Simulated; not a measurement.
## WO2 (model structure) sheet: optical absorption

A sheet has no bulk dielectric constant, so the results for WO2 (model structure) are given per area. The cell was made here by substitution or stacking, whether or not such a phase is known.

Program: an electronic-structure code. Level of theory: DFT, PBE, plane-wave PAW, default files, scalar-relativistic, independent-particle optical response without local fields. Results are calculated unless marked as measured.

**1. Starting point**

The cell holds 3 atoms: 1 W and 2 O. Cell: a = 2.562 Å, b = 2.562 Å, c = 28.879 Å, α = 90.0°, β = 90.0°, γ = 60.0°. All S replaced by O in a single layer of WS2. Vacuum lies along c. The height across the vacuum is the one that the program set for its solve, not the one typed.

**2. Relaxation**

The structure was built or cut out here, so it is relaxed before any spectrum is computed.

This step: DFT, PBE, plane-wave PAW, default files, scalar-relativistic, relaxation.

input.yaml reads:

```yaml
crystal:
  lattice:
    - [2.56205484, 0.0, 0.0]
    - [1.28102742, 2.21880458, 0.0]
    - [0.0, 0.0, 19.130357]
  atoms:
    - { symbol: W, position: [0.33333333, 0.33333333, 0.49920279] }
    - { symbol: O, position: [0.0, 0.0, 0.56637692] }
    - { symbol: O, position: [0.0, 0.0, 0.43362308] }
  periodic: [true, true, false]
kpoints:
  mp_grid: { grid: [12, 12, 1] }
scf:
  occupations: { method: fermi_dirac, width: 0.05 }
hamiltonian:
  xc: pbe
  pseudopotentials: { kind: paw }
output:
  forces: true
  stress: true
relax:
  f_tol: 0.02
  max_steps: 50
  cell: {}
```

Launch:

```console
$ dft run input.yaml --threads 4 --pin off --max-ram 8192MiB --backend cpu --events-out ev --progress --plain --runs-dir out
```

Numbers of over 12 decimals in the logs are rounded to 6 here.

What it wrote:

```text
Warning: crystal.periodic: the lattice vector that does not repeat stood 0.000° off the slab's normal, 19.130 Å along it as the deck builds it. The run solves the slab on a vector along the normal, 28.879 Å long, with every atom where it was (on the deck's vector they left 16.59 Å outside them, and the widest stretch free of ions among them is 1.29 Å). A fractional position that the run reports is one of the run's ce [...]
crystal.periodic: the lattice vector that does not repeat stood 0.000° off the slab's normal, 19.130 Å along it as the deck builds it. The run solves the slab on a vector along the normal, 28.879 Å long, with every atom where it was (on the deck's vector they left 16.59 Å outside them, and the widest stretch free of ions among them is 1.29 Å). A fractional position that the run reports is one of the run's cell, which [...]
Engine: dft, x86_64-unknown-linux-gnu
Pseudopotentials: kind: paw
Pseudopotential: W, paw, valence charge 14, recommended cutoff 420 eV (normal), W.paw
Pseudopotential: O, paw, valence charge 6, recommended cutoff 420 eV (normal), O.paw
Functional definition: PBE
  parameter kappa = 0.804
  parameter beta = 0.066725
  exchange = pbe_x(kappa = kappa, mu = beta*pi^2/3)
  correlation = pbe_c(beta = beta)
Crystal: 3 atoms, lattice volume = 164.170 Å³
Basis set: ecut = 420 eV, 3283 PW (Γ), exchange–correlation on 36×36×400 points (8 copies of the dense FFT grid, shifted against one another)
Bands: 17, of which v1, the nominal top of the filled ones, is band 13 counted from 1 (12 counted from 0)
Symmetry: 6 space group operations
Space group: P3m1 (ITA 156), of the structure as read, at distance tolerance 5.5e-5 Å
k-points: 19 of 144 (time reversal used)
Non-local potential: W, projectors of the file, l = 0: 3, l = 1: 2, l = 2: 2, l = 3: 1
Non-local potential: O, projectors of the file, l = 0: 2, l = 1: 2, l = 2: 1
PAW form: soft (Blöchl's): semilocal exchange-correlation on the pseudo side does not see the compensation charge
PAW one-centre angular grid: W, 590 points (default); XC on 64 Gauss nodes
PAW one-centre angular grid: O, 110 points (default); XC on 64 Gauss nodes
Initial density: superposition of atomic densities (neutral atoms: chi_scale 0, normalization atom), corrected by the library's trained network
Initial wavefunctions: pseudopotential atomic-orbital guess
Functional: x = pbe(κ = 0.804, μ = 0.219515), c = pbe(β = 0.066725)
SCF iter   1: F=—  HF=-11518.667379 eV  |F-HF|=—  |Δ(HF+E_count)|=         —  Δρ=7.25e-3  dr2=8.45e-2  ethr=1.77e-3  ⟨swp⟩=15.8  Hψ=3498  notcnv=0
preconditioner: auto → Resta (q_TF=auto, 2.007 Å⁻¹)  ε∞=1.8  [insulator: Δε(μ)=2.881 eV  Ē_g=13.382 eV  σ=0.050 eV  W_gap=1.00  n_scr=18 (ndim 8)  ℏωp=12.3 eV  f_vac=0.808  D(μ)=0.00/eV (n_scr^D=0)  ε∞_Penn≈1.8  vacuum switching on, ρ_ref=1.3e-2 e/Å³]
SCF iter   2: F=—  HF=-11518.664845 eV  |F-HF|=—  |Δ(HF+E_count)|=   2.53e-3  Δρ=5.10e-3  dr2=4.42e-2  ethr=3.25e-4  ⟨swp⟩=4.7  Hψ=1017  notcnv=0
SCF iter   3: F=—  HF=-11518.657058 eV  |F-HF|=—  |Δ(HF+E_count)|=   7.79e-3  Δρ=1.89e-3  dr2=3.88e-3  ethr=1.70e-4  ⟨swp⟩=3.2  Hψ=660  notcnv=0
SCF iter   4: F=—  HF=-11518.659496 eV  |F-HF|=—  |Δ(HF+E_count)|=   2.44e-3  Δρ=1.62e-3  dr2=1.13e-2  ethr=1.49e-5  ⟨swp⟩=3.9  Hψ=938  notcnv=0
SCF iter   5: F=—  HF=-11518.658214 eV  |F-HF|=—  |Δ(HF+E_count)|=   1.28e-3  Δρ=3.37e-4  dr2=1.40e-4  ethr=1.49e-5  ⟨swp⟩=3.3  Hψ=589  notcnv=0
SCF iter   6: F=—  HF=-11518.658202 eV  |F-HF|=—  |Δ(HF+E_count)|=   1.20e-5  Δρ=1.03e-4  dr2=1.28e-5  ethr=5.38e-7  ⟨swp⟩=4.5  Hψ=901  notcnv=0
SCF iter   7: F=—  HF=-11518.658215 eV  |F-HF|=—  |Δ(HF+E_count)|=   1.33e-5  Δρ=4.20e-5  dr2=2.25e-6  ethr=4.92e-8  ⟨swp⟩=3.7  Hψ=691  notcnv=0
SCF iter   8: F=-11518.658215 eV  HF=-11518.658215 eV  |F-HF|=3.97e-8  |Δ(HF+E_count)|=   1.20e-7  Δρ=8.93e-6  dr2=6.86e-8  ethr=3.85e-10  ⟨swp⟩=8.7  Hψ=2473  notcnv=0
SCF 1 converged in 8 iterations: F = -11518.658215 eV  dr2 = 6.86e-8
  greatest PAW one-centre occupation: 0.999 electrons in one spin orbital (limit 2), on the W atom at site 0 (counted from 0), in its partial waves of l = 0
relax step   1: F+E_penalty+E_count = -11518.65821494 eV  Δ(F+E_penalty+E_count) = +0.000e0 eV  max|allowed force component| = 2.578e0 eV/Å  Δτ_max = 0.0000 Å  P = +57.323 N/m  Ω = 164.170 Å³  fix = [c, alpha, beta]  reactions: c +0.000 N/m  (8 SCF iters, dr2 threshold 1.00e-7 eV, accepted)
Crystal: 3 atoms, lattice volume = 180.678 Å³
Basis set: ecut = 420 eV, 3595 PW (Γ), exchange–correlation on 36×36×400 points (8 copies of the dense FFT grid, shifted against one another)
Initial density: handed on by an earlier stage of this run
Initial wavefunctions: those handed on with the density
iter 1 solved again at ethr=2.93e-4 eV; its pass at ethr=3.10e-3 eV (dr2=7.61e-2 eV) is discarded
SCF iter   1: F=—  HF=-11520.052120 eV  |F-HF|=—  |Δ(HF+E_count)|=         —  Δρ=6.39e-3  dr2=7.68e-2  ethr=2.93e-4  ⟨swp⟩=3.1  Hψ=3423  notcnv=0
preconditioner: auto → Resta (q_TF=auto, 1.975 Å⁻¹)  ε∞=1.9  [insulator: Δε(μ)=2.486 eV  Ē_g=12.630 eV  σ=0.050 eV  W_gap=1.00  n_scr=18 (ndim 8)  ℏωp=11.7 eV  f_vac=0.813  D(μ)=0.00/eV (n_scr^D=0)  ε∞_Penn≈1.9  vacuum switching on, ρ_ref=1.2e-2 e/Å³]
SCF iter   2: F=—  HF=-11520.028341 eV  |F-HF|=—  |Δ(HF+E_count)|=   2.38e-2  Δρ=1.82e-3  dr2=8.50e-3  ethr=2.93e-4  ⟨swp⟩=3.4  Hψ=707  notcnv=0
SCF iter   3: F=—  HF=-11520.028663 eV  |F-HF|=—  |Δ(HF+E_count)|=   3.22e-4  Δρ=1.79e-3  dr2=8.78e-3  ethr=3.27e-5  ⟨swp⟩=3.8  Hψ=918  notcnv=0
SCF iter   4: F=—  HF=-11520.027377 eV  |F-HF|=—  |Δ(HF+E_count)|=   1.29e-3  Δρ=6.82e-4  dr2=7.64e-4  ethr=3.27e-5  ⟨swp⟩=3.2  Hψ=586  notcnv=0
SCF iter   5: F=—  HF=-11520.027463 eV  |F-HF|=—  |Δ(HF+E_count)|=   8.59e-5  Δρ=5.09e-4  dr2=6.49e-4  ethr=2.94e-6  ⟨swp⟩=3.9  Hψ=740  notcnv=0
SCF iter   6: F=—  HF=-11520.027399 eV  |F-HF|=—  |Δ(HF+E_count)|=   6.33e-5  Δρ=9.99e-5  dr2=1.87e-5  ethr=2.49e-6  ⟨swp⟩=2.3  Hψ=429  notcnv=0
SCF iter   7: F=—  HF=-11520.027417 eV  |F-HF|=—  |Δ(HF+E_count)|=   1.72e-5  Δρ=3.57e-5  dr2=1.55e-6  ethr=7.21e-8  ⟨swp⟩=4.1  Hψ=810  notcnv=0
SCF iter   8: F=—  HF=-11520.027417 eV  |F-HF|=—  |Δ(HF+E_count)|=   3.28e-7  Δρ=3.50e-5  dr2=1.68e-6  ethr=1.15e-9  ⟨swp⟩=10.6  Hψ=2082  notcnv=0
SCF iter   9: F=—  HF=-11520.027417 eV  |F-HF|=—  |Δ(HF+E_count)|=   2.37e-7  Δρ=2.11e-5  dr2=6.39e-7  ethr=5.97e-9  ⟨swp⟩=1.5  Hψ=339  notcnv=0
SCF iter  10: F=-11520.027417 eV  HF=-11520.027417 eV  |F-HF|=2.19e-8  |Δ(HF+E_count)|=   9.58e-8  Δρ=4.03e-6  dr2=2.58e-8  ethr=1.15e-9  ⟨swp⟩=8.7  Hψ=1666  notcnv=0
SCF 2 converged in 10 iterations: F = -11520.027417 eV  dr2 = 2.58e-8
[...]
preconditioner: auto → none  [insulator: Δε(μ)=1.785 eV  Ē_g=12.054 eV  σ=0.050 eV  W_gap=1.00  n_scr=16 (ndim 8)  ℏωp=11.3 eV  f_vac=0.813  D(μ)=0.00/eV (n_scr^D=0)  ε∞_Penn≈1.9]
SCF iter   2: F=—  HF=-11520.395424 eV  |F-HF|=—  |Δ(HF+E_count)|=   5.28e-3  Δρ=1.48e-3  dr2=2.17e-3  ethr=7.93e-5  ⟨swp⟩=3.0  Hψ=707  notcnv=0
SCF iter   3: F=—  HF=-11520.395924 eV  |F-HF|=—  |Δ(HF+E_count)|=   5.01e-4  Δρ=1.05e-3  dr2=2.38e-3  ethr=8.33e-6  ⟨swp⟩=3.8  Hψ=812  notcnv=0
SCF iter   4: F=—  HF=-11520.395612 eV  |F-HF|=—  |Δ(HF+E_count)|=   3.12e-4  Δρ=4.98e-4  dr2=2.51e-4  ethr=8.33e-6  ⟨swp⟩=3.0  Hψ=541  notcnv=0
SCF iter   5: F=—  HF=-11520.395672 eV  |F-HF|=—  |Δ(HF+E_count)|=   6.06e-5  Δρ=2.42e-4  dr2=2.79e-4  ethr=9.65e-7  ⟨swp⟩=3.9  Hψ=734  notcnv=0
SCF iter   6: F=—  HF=-11520.395642 eV  |F-HF|=—  |Δ(HF+E_count)|=   3.02e-5  Δρ=5.10e-5  dr2=1.81e-6  ethr=9.65e-7  ⟨swp⟩=2.2  Hψ=385  notcnv=0
SCF iter   7: F=—  HF=-11520.395646 eV  |F-HF|=—  |Δ(HF+E_count)|=   3.39e-6  Δρ=2.21e-5  dr2=1.00e-6  ethr=1.15e-9  ⟨swp⟩=11.1  Hψ=2258  notcnv=0
SCF iter   8: F=-11520.395646 eV  HF=-11520.395646 eV  |F-HF|=2.95e-8  |Δ(HF+E_count)|=   9.58e-9  Δρ=6.76e-6  dr2=5.38e-8  ethr=1.15e-9  ⟨swp⟩=6.8  Hψ=1802  notcnv=0
SCF 3 converged in 8 iterations: F = -11520.395646 eV  dr2 = 5.38e-8
relax step   3: F+E_penalty+E_count = -11520.39564552 eV  Δ(F+E_penalty+E_count) = -3.682e-1 eV  max|allowed force component| = 2.018e-1 eV/Å  Δτ_max = 0.0215 Å  P = +4.891 N/m  Ω = 194.122 Å³  energy of the carried Pulay correction = -2.637e-2 eV  fix = [c, alpha, beta]  reactions: c +0.000 N/m  (8 SCF iters, dr2 threshold 3.00e-7 eV, accepted)
[...]
relax step   4: F+E_penalty+E_count = -11520.41371846 eV  Δ(F+E_penalty+E_count) = -1.807e-2 eV  max|allowed force component| = 5.746e-2 eV/Å  Δτ_max = 0.0033 Å  P = +0.612 N/m  Ω = 197.827 Å³  energy of the carried Pulay correction = -2.934e-2 eV  fix = [c, alpha, beta]  reactions: c +0.000 N/m  (7 SCF iters, dr2 threshold 3.00e-7 eV, accepted)
[...]
relax step   5: F+E_penalty+E_count = -11520.41371231 eV  Δ(F+E_penalty+E_count) = +6.149e-6 eV  max|allowed force component| = 1.114e-2 eV/Å  Δτ_max = 0.0006 Å  P = +0.026 N/m  Ω = 198.307 Å³  energy of the carried Pulay correction = -2.971e-2 eV  fix = [c, alpha, beta]  reactions: c +0.000 N/m  (6 SCF iters, dr2 threshold 3.00e-7 eV, accepted)
[...]
relax step   6: F+E_penalty+E_count = -11520.51380708 eV  Δ(F+E_penalty+E_count) = -1.001e-1 eV  max|allowed force component| = 2.772e-2 eV/Å  Δτ_max = 0.0000 Å  P = +2.381 N/m  Ω = 198.307 Å³  fix = [c, alpha, beta]  reactions: c +0.000 N/m  stress off target by 2.38e0 N/m on what of the cell is left free  SCF on the basis re-selected at this cell (its energy is not comparable with the rows above)  (11 SCF iters)
[...]
relax step   7: F+E_penalty+E_count = -11520.51832897 eV  Δ(F+E_penalty+E_count) = -4.522e-3 eV  max|allowed force component| = 2.519e-3 eV/Å  Δτ_max = 0.0034 Å  P = +0.292 N/m  Ω = 200.552 Å³  energy of the carried Pulay correction = -1.836e-3 eV  fix = [c, alpha, beta]  reactions: c +0.000 N/m  (7 SCF iters, dr2 threshold 3.00e-7 eV, accepted)
[...]
relax step   8: F+E_penalty+E_count = -11520.51815442 eV  Δ(F+E_penalty+E_count) = +1.745e-4 eV  max|allowed force component| = 3.313e-3 eV/Å  Δτ_max = 0.0008 Å  P = +0.014 N/m  Ω = 200.880 Å³  energy of the carried Pulay correction = -2.118e-3 eV  fix = [c, alpha, beta]  reactions: c +0.000 N/m  (5 SCF iters, dr2 threshold 1.36e-7 eV, accepted)
iter 1 solved again at ethr=1.08e-7 eV; its pass at ethr=3.10e-3 eV (dr2=2.81e-5 eV) is discarded
SCF iter   1: F=—  HF=-11520.519827 eV  |F-HF|=—  |Δ(HF+E_count)|=         —  Δρ=7.71e-5  dr2=1.25e-6  ethr=1.08e-7  ⟨swp⟩=7.5  Hψ=5017  notcnv=0
SCF iter   2: F=—  HF=-11520.520143 eV  |F-HF|=—  |Δ(HF+E_count)|=   3.15e-4  Δρ=3.91e-5  dr2=9.86e-7  ethr=4.79e-9  ⟨swp⟩=3.7  Hψ=769  notcnv=0
SCF iter   3: F=—  HF=-11520.520245 eV  |F-HF|=—  |Δ(HF+E_count)|=   1.03e-4  Δρ=2.66e-5  dr2=7.58e-7  ethr=3.79e-9  ⟨swp⟩=2.9  Hψ=574  notcnv=0
SCF iter   4: F=—  HF=-11520.520329 eV  |F-HF|=—  |Δ(HF+E_count)|=   8.42e-5  Δρ=9.23e-6  dr2=3.46e-7  ethr=2.92e-9  ⟨swp⟩=3.7  Hψ=656  notcnv=0
SCF iter   5: F=—  HF=-11520.520336 eV  |F-HF|=—  |Δ(HF+E_count)|=   6.73e-6  Δρ=3.87e-6  dr2=6.51e-9  ethr=1.33e-9  ⟨swp⟩=2.6  Hψ=445  notcnv=0
SCF iter   6: F=—  HF=-11520.520343 eV  |F-HF|=—  |Δ(HF+E_count)|=   6.77e-6  Δρ=1.25e-6  dr2=2.31e-9  ethr=2.50e-11  ⟨swp⟩=4.6  Hψ=872  notcnv=0
SCF iter   7: F=—  HF=-11520.520343 eV  |F-HF|=—  |Δ(HF+E_count)|=   4.22e-7  Δρ=4.36e-7  dr2=1.09e-10  ethr=8.89e-12  ⟨swp⟩=3.7  Hψ=574  notcnv=0
SCF iter   8: F=—  HF=-11520.520344 eV  |F-HF|=—  |Δ(HF+E_count)|=   1.97e-7  Δρ=1.10e-7  dr2=5.24e-11  ethr=1.00e-12  ⟨swp⟩=4.0  Hψ=762  notcnv=0
SCF iter   9: F=-11520.520344 eV  HF=-11520.520344 eV  |F-HF|=1.29e-10  |Δ(HF+E_count)|=   6.32e-9  Δρ=4.44e-8  dr2=4.79e-12  ethr=1.00e-12  ⟨swp⟩=11.0  Hψ=2489  notcnv=0
SCF 9 converged in 9 iterations: F = -11520.520344 eV  dr2 = 4.79e-12
relax step   9: F+E_penalty+E_count = -11520.52034360 eV  Δ(F+E_penalty+E_count) = -2.189e-3 eV  max|allowed force component| = 3.853e-3 eV/Å  Δτ_max = 0.0000 Å  P = +0.033 N/m  Ω = 200.880 Å³  fix = [c, alpha, beta]  reactions: c +0.000 N/m  stress off target by 3.34e-2 N/m on what of the cell is left free  SCF on the basis re-selected at this cell (its energy is not comparable with the rows above)  (9 SCF iters)
basis re-selected at this cell: Δ(F+E_penalty+E_count) = -2.189e-3 eV, ΔP = +0.020 N/m vs the last step (what re-selecting the basis moved, of the pressure what is left beyond the Pulay correction that the steps carried, after the strain that the cell walked since its last selection, with what the two solves' SCF thresholds leave and, on support functions, any second-order correction that the steps lacked; it is no m [...]
SCF converged after 9 iterations
Free energy (F): -11520.520344 eV
Harris-Foulkes:  -11520.520344 eV  (|F-HF|=1.29e-10)
Internal energy: -11520.520344 eV  (E = F + TS)
E sigma→0 (E₀):  -11520.520344 eV
Entropy (-TS):   -0.000000 eV (-0.000 meV/atom)
Fermi energy:    -5.650865 eV
--- Per-component energies (eV) ---
  E_band       = -703.302111
  E_kinetic    = 800.108073
  E_local      = -55107.078559  (includes V_loc(G=0)·N_el)
  E_nonlocal   = 94.453138
  E_hartree    = 27065.493163
  E_xc         = -414.206013
  E_vxc        = -426.649969  (∫ρ·V_xc dr)
  E_paw        = -8877.490020  (= ΣΔE_a)
  E_vpaw       = -195.125931  (= ΣTr[D̂ρ^β])
  E_aug_tail   = 0.004753  (compensation charges beyond the density's cutoff)
  E_ewald      = 24918.195122
  E_smearing   = -0.000000  (= −TS)
  E_closure    = -0.000000  (closes the sum)
  Σ components = -11520.520344   (vs F -11520.520344, Δ=0.00e0)
--- Forces (eV/Å), atoms counted from 1 ---
  atom   1  W      0.00000000     0.00000000    -0.00002674
  atom   2  O     -0.00000000     0.00000000     0.00385259
  atom   3  O      0.00000000     0.00000000    -0.00382621
  max |Σ_I F_I| component: 3.55e-7 eV/Å
--- 2D stress c σ (N/m, compression-positive) ---
        0.033391      -0.000000      -0.000000
       -0.000000       0.033391       0.000000
       -0.000000       0.000000       0.000000
  P = ½ c Tr σ = 0.0334 N/m
--- Relaxed structure (7 steps of the walk, 7 accepted, 2 SCFs on fresh bases) ---
  F+E_penalty+E_count = -11520.52034360 eV   max|allowed force component| = 3.853e-3 eV/Å   (the final SCF, on the basis selected at the relaxed cell)
  cell:  # Å, volume = 200.8804 Å³
    - [2.834069, 0, 0]
    - [1.417035, 2.454376, 0]
    - [0, 0, 28.879257]
  atoms:
    - { symbol: W, position: [0.333333, 0.333333, 0.331037] }
    - { symbol: O, position: [1.2335811476632922e-17, 1.2335811476632917e-17, 0.373828] }
    - { symbol: O, position: [1.2335811476632922e-17, 1.2335811476632917e-17, 0.288245] }
```

Wall time 12 s (4 threads of Intel Xeon Platinum 8375C at 2.90GHz (Ice Lake), shared host); peak memory 0.52 GiB; 44 s of CPU time.

With the open boundary the program solves in a cell lengthened to 28.9 Å along the normal; volumes below are of that cell.

Relaxation path:

```csv
step,energy less that of the first step (eV),largest force component (eV/Å),volume (Å³)
1,0.0000,2.5777,164.17
2,-1.3692,0.6047,180.68
3,-1.7374,0.2018,194.12
4,-1.7555,0.0575,197.83
5,-1.7555,0.0111,198.31
6*,-1.8556,0.0277,198.31
7,-1.8601,0.0025,200.55
8,-1.8599,0.0033,200.88
9*,-1.8621,0.0039,200.88
```

Relaxation steps marked * repeat the geometry before them on a plane-wave basis chosen anew for their cell, so energy and pressure can jump there.

The run keeps the 6 symmetry operations that it works with, so distortions that break them were not tested.

| cell as run | before | after | change |
| --- | --- | --- | --- |
| a (Å) | 2.562 | 2.834 | +10.6 % |
| b (Å) | 2.562 | 2.834 | +10.6 % |

The atoms that moved most (Å, along periodic axes as changes of fractional coordinates times the final cell, across vacuum about the mean position):

```
atom     dx     dy      dz  length
  O2  0.000  0.000  -0.039   0.039
  O3  0.000  0.000   0.029   0.029
  W1  0.000  0.000   0.010   0.010
```

Final coordinates:

```
W O
1.0
     2.83407    0.00000    0.00000
     1.41703    2.45438    0.00000
     0.00000    0.00000   28.87926
W O
1 2
Direct
  0.33333 0.33333 0.33104
  0.00000 0.00000 0.37383
  0.00000 0.00000 0.28825
```

The relaxation ends with a largest force component of 0.0039 eV/Å.

(Part 1 of 2 ends here.)

[Logs are printed without paths, hosts, clocks, repeated set-up lines and the standing remarks that a program may print on its own settings, such as how far it seeks lower states.]

[Hosts, paths, dates, database ids (printed as entryN), source tags and the programs' standing remarks are cut or masked in the printed files.]
